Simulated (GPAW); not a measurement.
# Quasiparticle gap of Li3OBr (Pm-3m) in GPAW, part 2 of 2

Aim: the G0W0 gap of Li3OBr (Pm-3m) on LDA, step by step.

GPAW 26.7.0; LDA and many-body steps on it, plane waves. Known limits of the many-body steps: not at the basis limit; no spin-orbit coupling; coarse k mesh.

So far. Step 2 (Ground state): The gap is direct, at (0.500, 0.500, 0.000). Step 3 (Empty states on the mesh, 4×4×4 mesh, 405 bands): On this mesh the gap is 4.232 eV.

### 4. Screening and self-energy, 4×4×4 mesh, 183 bands, screening to 120 eV

Now the one-shot GW correction: screening in the RPA, then the self-energy of the levels asked for.

This step: G0W0 on LDA, plane waves, PAW.

Input file run.py:

```python
import json
import numpy as np
from gpaw.mpi import world
from gpaw.response.g0w0 import G0W0

gw = G0W0('full.gpw',
    filename='gw',
    kpts=[0, 7],
    bands=(6, 10),
    ecut=120,
    nbands=183,
    integrate_gamma='WS',
    ppa=True)
gw.calculate()
res = {mode: {k: v for k, v in r.items() if k != 'sigma_eskwn'}
       for mode, r in gw.all_results.items()}

if world.rank == 0:
    with open('result.json', 'w') as f:
        json.dump(res, f, default=lambda x: x.tolist())
```

On the command line:

```bash
$ mpirun -n 4 gpaw python run.py
```

Numbers of over 12 decimals in the logs are rounded to 6 here.

What it wrote:

```text
Using integrator: PointIntegrator
FrequencyGridDescriptor(from 0.000+0.000j to 0.000+27.211j eV, 2 points)
Nonperiodic BCs:  [False False False]
Using integrator: PointIntegrator
FrequencyGridDescriptor(from 0.000+0.000j to 0.000+27.211j eV, 2 points)
Nonperiodic BCs:  [False False False]
  ___  _ _ _
 |   || | | |
 | | || | | |
 |__ ||_____|
 |___|

BZ k-points: Symmetries present (total): 48

  [... matrices ...]
64 k-points: 4 x 4 x 4 Monkhorst-Pack grid + [1/8,1/8,1/8]
10 k-points in the irreducible part of the Brillouin zone
       k-points in crystal coordinates                weights
   0:     0.00000000    0.00000000    0.00000000          1/64
   1:     0.25000000    0.00000000    0.00000000          6/64
   2:     0.25000000    0.25000000    0.00000000         12/64
   3:     0.25000000    0.25000000    0.25000000          8/64
   4:     0.50000000    0.00000000    0.00000000          3/64
   5:     0.50000000    0.25000000    0.00000000         12/64
   6:     0.50000000    0.25000000    0.25000000         12/64
   7:     0.50000000    0.50000000    0.00000000          3/64
   8:     0.50000000    0.50000000    0.25000000          6/64
   9:     0.50000000    0.50000000    0.50000000          1/64

Distributing spins, k-points and bands (1 x 2 x 4) over 4 processes
Number of blocks: 1

Quasi particle states:
k-points (IBZ indices): [0, 7]
Band range: (6, 10)
  [... matrices ...]
Computational parameters:
Plane wave cut-off: 120 eV
Number of bands: 183
Coulomb cutoff: None
Broadening: 0.1 eV

fxc modes: GW
Kernel: RPA
Using Godby-Needs plasmon-pole approximation:
  Fitting energy: i*E0, E0 = 1.000 Hartree
Summing all q:

Calculating screened Coulomb potential
No Coulomb truncation
FrequencyGridDescriptor(from 0.000+0.000j to 0.000+27.211j eV, 2 points)
Removing empty qpoint cache files...

Calculating chi0 body with:
    Ground state adapter containing:
    Number of spins: 1
    Number of kpoints: 64
    Number of irreducible kpoints: 10
    Number of completely occupied states: 8
    Number of partially occupied states: 8
    Occupied states memory: 1.6875 M / cpu

    Linear response parametrization:
    q_c: [0.0, 0.0, 0.0]
    Number of frequency points: 2
    Planewave cutoff: 120.0
    Number of bands: 183
    Number of planewaves: 179
    Broadening (eta): 1e-06
    comm.size: 4
    kncomm.size: 4
    blockcomm.size: 1

    Memory estimate of potentially large arrays:
        chi0_wGG: 0.977814 M / cpu
Integrating chi0 body.

Symmetries of q_c:
    Direct symmetries (Uq -> q): 48
    Indirect symmetries (TUq -> q): 0
In total 48 allowed symmetries.

  [... matrices ...]
10 groups of equivalent kpoints. 84.375% reduction.

Integral kind: response function
Integrating chi0 head and wings.

Symmetries of q_c:
    Direct symmetries (Uq -> q): 48
    Indirect symmetries (TUq -> q): 0
In total 48 allowed symmetries.

  [... matrices ...]
10 groups of equivalent kpoints. 84.375% reduction.

Integral kind: response function wings

Calculating chi0 body with:
    Ground state adapter containing:
    Number of spins: 1
    Number of kpoints: 64
    Number of irreducible kpoints: 10
    Number of completely occupied states: 8
    Number of partially occupied states: 8
    Occupied states memory: 1.6875 M / cpu

    Linear response parametrization:
[... the further q-points ...]

Results:
f:      Occupation numbers
eps:     KS-eigenvalues [eV]
vxc:     KS vxc [eV]
exx:     Exact exchange [eV]
sigma:   Self-energies [eV]
dsigma:  Self-energy derivatives
Z:       Renormalization factors
qp:      QP-energies [eV]

k-point 0 (0): (0.000, 0.000, 0.000)                GW
band       f     eps     vxc     exx   sigma  dsigma       Z      qp
                                                                   GW
   6   1.000   1.675 -18.736 -23.383   3.437  -0.288   0.776   0.736
   7   1.000   1.675 -18.736 -23.385   3.437  -0.288   0.776   0.735
   8   0.000   6.562 -12.111  -7.303  -3.520  -0.195   0.837   7.640
   9   0.000   8.252  -9.269  -4.571  -3.621  -0.189   0.841   9.157

k-point 1 (7): (0.500, 0.500, 0.000)                GW
band       f     eps     vxc     exx   sigma  dsigma       Z      qp
                                                                   GW
   6   1.000   2.111 -19.511 -24.401   3.704  -0.297   0.771   1.197
   7   1.000   2.111 -19.511 -24.401   3.704  -0.297   0.771   1.197
   8   0.000   6.343  -9.517  -4.730  -3.467  -0.184   0.845   7.458
   9   0.000   8.044 -10.853  -6.024  -3.558  -0.194   0.837   9.108
```

It took 68 s on 4 MPI ranks of Arm Neoverse V2, shared host; peak memory 1.2 GiB; 4.6 min of CPU time.

This step gave:

```yaml
g0w0_gap_on_the_points_computed: 6.261 eV
least_direct_g0w0_gap_on_the_computed_points: 6.261 eV
z_at_the_valence_top: 0.7709
z_at_the_conduction_bottom: 0.8447
starting_gap_on_the_mesh: 4.232 eV
k_of_the_valence_top: 0.5, 0.5, 0
k_of_the_conduction_bottom: 0.5, 0.5, 0
```

The gap on the mesh goes from 4.23 eV to 6.26 eV, a correction of +2.03 eV.

Limits: finite bands, cutoff and mesh; no spin-orbit coupling; coarse k mesh. v1 is the top filled band, c1 the lowest empty one. Levels before and after the correction, in eV, zero at the valence-band top of each column:

|  | conduction bottom | valence top |
| --- | --- | --- |
| Kohn-Sham | 4.23 | 0.00 |
| G0W0 | 6.26 | 0.00 |

|  | level | energy (eV) |
| --- | --- | --- |
| Kohn-Sham | (0.5 0.5 0) v2-v1 | 0.000 |
| Kohn-Sham | (0.5 0.5 0) c1 | 4.232 |
| Kohn-Sham | (0.5 0.5 0) c2 | 5.933 |
| G0W0 | (0.5 0.5 0) v2-v1 | 0.000 |
| G0W0 | (0.5 0.5 0) c1 | 6.261 |
| G0W0 | (0.5 0.5 0) c2 | 7.912 |

### 5. Where the time went

Times are wall times on 4 MPI ranks of Arm Neoverse V2, shared host, good to a factor of about two.

| step | time | share | memory (GiB) |
| --- | --- | --- | --- |
| ground state | 5.3 s | 5 % | 0.67 |
| empty states on the mesh | 29 s | 28 % | 2.0 |
| screening and self-energy | 68 s | 67 % | 1.2 |

### 6. Summary of results

| Quantity | Value |
| --- | --- |
| LDA gap | 4.23 eV, direct |
| G0W0 gap on the mesh | 6.26 eV |
| GW settings | 4×4×4 mesh, 183 bands, screening to 120 eV, Godby-Needs plasmon pole |
| known limits | not at the basis limit; no spin-orbit coupling; coarse k mesh |

In words: G0W0 moves the gap on the mesh from 4.23 eV to 6.26 eV (+2.03 eV), with Z of 0.77 and 0.84 at the edges. Only 2 of the mesh's irreducible points were corrected, so a valley elsewhere could overtake. The dearest step here is «screening and self-energy». Bands and cutoff are finite, so the gap is not at the basis limit. The miss can reach some tenths of an eV and take either sign; the mesh is an error of its own. These stock PAW sets were not made for GW; the filled d or f shell of Br lies in the frozen core, which bears on start and correction. In the G0W0 run levels were corrected at 2 k points alone, so a gap called «on the mesh» is the least over those, and an edge elsewhere would be missed. The 4×4×4 mesh is coarse for this cell, which bears on the long-range parts of exchange and screening. The many-body steps are scalar-relativistic: spin-orbit coupling is not in them.

[Paths, hosts, dates, memory and timing lines, banners, echoed tables and standing remarks are left out of the program output.]

[Logs are printed without paths, hosts, clocks, repeated set-up lines and the standing remarks that a program may print on its own settings, such as how far it seeks lower states.]

[Runs of the session that timed out or met a known fault of the program may be left out.]

[Hosts, paths, dates, database ids (printed as entryN), source tags and the programs' standing remarks are cut or masked in the printed files.]
